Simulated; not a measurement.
## Bands, cutoff and cost in G0W0 for GeSb2Te4 (R3m)

Aim: see how the G0W0 gap of GeSb2Te4 (R3m) on PBE moves with empty bands and screening cutoff, and what each rung costs.

Main program and level: unnamed code; G0W0 on PBE, plane waves, PAW; PAW set soft_1.

This is a report of a sequence of runs, with most program output left out.

**1. The starting structure**

Symmetry: R3m, No. 160, trigonal system. Conventional cell: a = 4.309 Å, b = 4.309 Å, c = 41.691 Å, α = 90.00°, β = 90.00°, γ = 120.00°. Nearest to Ge lie 6 Te at 2.86 to 3.32 Å. Nearest to Sb lie 6 Te at 3.02 to 3.21 Å. Sb has 6 Te at 3.03 to 3.16 Å nearest. Te has 3 Ge at 2.86 Å nearest. Nearest to Te lie 3 Sb at 3.02 Å. Nearest to Te lie 6 Sb at 3.16 to 3.21 Å. Farther neighbours and most contacts between anions are not listed.

Structure file:

```cif
data_structure
_symmetry_space_group_name_H-M 'R3m:H'
_symmetry_Int_Tables_number 160
_cell_length_a 4.3095
_cell_length_b 4.3095
_cell_length_c 41.6912
_cell_angle_alpha 90.000
_cell_angle_beta 90.000
_cell_angle_gamma 120.000
_cell_volume 670.53
loop_
_atom_site_label
_atom_site_type_symbol
_atom_site_symmetry_multiplicity
_atom_site_Wyckoff_symbol
_atom_site_fract_x
_atom_site_fract_y
_atom_site_fract_z
_atom_site_occupancy
Ge1 Ge 3 a 0.33333 0.66667 0.23712 1
Sb1 Sb 3 a 0.33333 0.66667 0.09319 1
Sb2 Sb 3 a 0.66667 0.33333 0.33132 1
Te1 Te 3 a 0.66667 0.33333 0.20310 1
Te2 Te 3 a 0.00000 0.00000 0.13417 1
Te3 Te 3 a 0.66667 0.33333 0.04470 1
Te4 Te 3 a 0.00000 0.00000 0.28972 1
```

The cell and positions are those that the Materials Project relaxed with its own functionals (PBE, PBE+U or r2SCAN), kept fixed. Spin-orbit coupling is left out unless a step names it.

**2. 168 empty bands, screening to 48 eV**

Now the one-shot GW correction: screening in the RPA, then the self-energy of the levels asked for. This step takes PAW set soft_1 files.

Contents of input.yaml:

```yaml
crystal:
  lattice:
    - [2.1547300807, 1.2440339921, 13.8970814052]
    - [-2.1547300807, 1.2440339921, 13.8970814052]
    - [0.0, -2.4880679842, 13.8970814052]
  atoms:
    - { symbol: Ge, position: [0.570457, 0.570457, 0.570457] }
    - { symbol: Sb, position: [0.426528, 0.426528, 0.426528] }
    - { symbol: Sb, position: [0.997988, 0.997988, 0.997988] }
    - { symbol: Te, position: [0.86977, 0.86977, 0.86977] }
    - { symbol: Te, position: [0.134165, 0.134165, 0.134165] }
    - { symbol: Te, position: [0.71137, 0.71137, 0.71137] }
    - { symbol: Te, position: [0.289721, 0.289721, 0.289721] }
kpoints:
  mp_grid: { grid: [4, 4, 4] }
hamiltonian:
  xc: pbe
  pseudopotentials: { kind: paw, paw: { folder: soft_1 } }
scf:
  occupations: { method: fixed }
gw:
  n_empty_bands: 168
  ecut_chi: 48
  qp_bands: [v2, c2]
  qp_kpoints: band_edges
  screening: { model: contour_deformation }
```

Run with:

```console
dft run input.yaml --threads 2 --pin off --max-ram 73728MiB --backend cuda --events-out ev --progress --plain --runs-dir out --devices 1 --max-vram 13GiB
```

Elapsed: 75 s, on 1 × NVIDIA H100 80GB HBM3 (shared by 6 runs) with 2 threads of AMD EPYC 7R13 (Zen 3), shared host; peak memory 1.6 GiB; 1.8 min of CPU time.

This step gave:

- bands summed: 222
- RPA ε∞ on this mesh (eigenvalues): 41.49, 41.49, 42.00
- plane waves in the screening matrix: 183
- q-points in the mesh: 64
- G0W0 gap on the mesh: 0.3952 eV
- k of the valence top: -0.5, -0.5, -0.5
- k of the conduction bottom: 0, -0.5, -0.5
- starting gap on the mesh: 0.3831 eV
- Z at the valence top: 0.7491
- Z at the conduction bottom: 0.7565
- least direct G0W0 gap on the computed points: 0.4106 eV

The gap on the mesh goes from 0.38 eV to 0.40 eV, a correction of +0.01 eV. Between the two edge states, bare exchange in place of the xc potential would open the gap by 1.99 eV, and correlation takes back 1.98 eV.

**3. 477 empty bands, screening to 96 eV**

Another rung: the empty bands reach about as high as the screening cutoff, so the two stay in balance.

Edit input.yaml of step 2 so:

```diff
@@ -21,4 +21,4 @@
 gw:
-  n_empty_bands: 168
-  ecut_chi: 48
+  n_empty_bands: 477
+  ecut_chi: 96
   qp_bands: [v2, c2]
```

The job ended after 2.2 min (1 × NVIDIA H100 80GB HBM3 (shared by 6 runs) with 2 threads; peak memory 2.4 GiB).

This step gave:

| Property | Result |
| --- | --- |
| bands summed | 531 |
| RPA ε∞ on this mesh (eigenvalues) | 41.35, 41.35, 42.00 |
| plane waves in the screening matrix | 479 |
| q-points in the mesh | 64 |
| G0W0 gap on the mesh | 0.4307 eV |
| k of the valence top | -0.5, -0.5, -0.5 |
| k of the conduction bottom | 0, -0.5, -0.5 |
| starting gap on the mesh | 0.3831 eV |
| Z at the valence top | 0.7463 |
| Z at the conduction bottom | 0.7540 |
| least direct G0W0 gap on the computed points | 0.4420 eV |

Against the run with 4×4×4 mesh, 168 empty bands, screening to 48 eV, PAW set soft_1 files, the gap moves by +0.04 eV.

**4. 1027 empty bands, screening to 160 eV**

Edit input.yaml of step 3 so:

```diff
@@ -21,4 +21,4 @@
 gw:
-  n_empty_bands: 477
-  ecut_chi: 96
+  n_empty_bands: 1027
+  ecut_chi: 160.0
   qp_bands: [v2, c2]
```

Run time: 5.9 min. Hardware: 1 × NVIDIA H100 80GB HBM3 (shared by 6 runs) with 2 threads; peak memory 4.7 GiB.

Numbers from this step:

* bands summed: 1081
* RPA ε∞ on this mesh (eigenvalues): 41.34, 41.34, 41.99
* plane waves in the screening matrix: 1043
* G0W0 gap on the mesh: 0.4491 eV
* k of the valence top: -0.5, -0.5, -0.5
* k of the conduction bottom: 0, -0.5, -0.5
* starting gap on the mesh: 0.3831 eV
* least direct G0W0 gap on the computed points: 0.4648 eV

Against the run with 4×4×4 mesh, 477 empty bands, screening to 96 eV, PAW set soft_1 files, the gap moves by +0.018 eV.

**5. Convergence and cost**

Times are wall times on 1 × NVIDIA H100 80GB HBM3 (shared by 6 runs) with 2 threads of AMD EPYC 7R13 (Zen 3), shared host, good to a factor of about two.

| mesh | files | frequency | bands summed | cutoff (eV) | start (eV) | G0W0 (eV) | time | host memory (GiB) |
| --- | --- | --- | --- | --- | --- | --- | --- | --- |
| 4×4×4 | PAW set soft_1 | contour deformation | 222 | 48 | 0.383 | 0.395 | 75 s | 1.6 |
| 4×4×4 | PAW set soft_1 | contour deformation | 531 | 96 | 0.383 | 0.431 | 2.2 min | 2.4 |
| 4×4×4 | PAW set soft_1 | contour deformation | 1081 | 160 | 0.383 | 0.449 | 5.9 min | 4.7 |

The parts of the quasiparticle energy at the two band edges (eV; QP = start + Σx + Σc − Vxc):

| run | edge | start | Σx | Σc | Vxc | Z | QP |
| --- | --- | --- | --- | --- | --- | --- | --- |
| 222 bands | valence top | 8.79 | -12.58 | -0.43 | -13.29 | 0.75 | 9.08 |
| 222 bands | conduction bottom | 9.17 | -9.86 | -2.41 | -12.57 | 0.76 | 9.47 |
| 531 bands | valence top | 8.79 | -12.58 | -0.80 | -13.29 | 0.75 | 8.70 |
| 531 bands | conduction bottom | 9.17 | -9.86 | -2.75 | -12.57 | 0.75 | 9.13 |
| 1081 bands | valence top | 8.79 | -12.58 | -0.97 | -13.29 | 0.75 | 8.53 |
| 1081 bands | conduction bottom | 9.17 | -9.86 | -2.90 | -12.57 | 0.75 | 8.98 |

**6. What came out**

| Quantity | Value |
| --- | --- |
| 222 bands, 48 eV | 0.395 eV |
| 531 bands, 96 eV | 0.431 eV |
| 1081 bands, 160 eV | 0.449 eV |
| estimated limit in bands and cutoff | 0.47 eV |
| mesh and start | 4×4×4, PBE |

A line in one over the bands through the two highest rungs gives 0.47 eV, +0.02 eV from the top rung; the pair below gives 0.46 eV, in fair agreement. The rungs stand 0.07 eV (222 bands), 0.04 eV (531 bands) and 0.02 eV (1081 bands) from it. From 222 to 1081 bands the gap moves by +0.05 eV while the time grows 4.8-fold. Σc changes by −0.54 eV at the valence top and −0.49 eV at the conduction bottom, so the levels themselves move more than the gap between them. The cheapest rung within 0.1 eV of this estimate is that with 222 bands (75 s). The 4×4×4 mesh misses a band edge: over a band path and its finer mesh (run apart) the PBE gap is 0.29 eV, so the G0W0 gap over the zone may lie about 0.10 eV below its value on the mesh. The RPA ε∞ on this mesh reaches over 25; with a narrow direct gap a coarse mesh can overstate it, and the correction is then too small. The many-body steps are scalar-relativistic: spin-orbit coupling is not in them.

[Paths, hosts, dates, memory and timing lines, banners, echoed tables and standing remarks are left out of the program output.]

[Logs are printed without paths, hosts, clocks, repeated set-up lines and the standing remarks that a program may print on its own settings, such as how far it seeks lower states.]

[Runs of the session that timed out or met a known fault of the program may be left out.]

[Cells called generated may have been cut or substituted from an entry of the Crystallography Open Database or the Materials Project.]

[Hosts, paths, dates, database ids (printed as entryN), source tags and the programs' standing remarks are cut or masked in the printed files.]
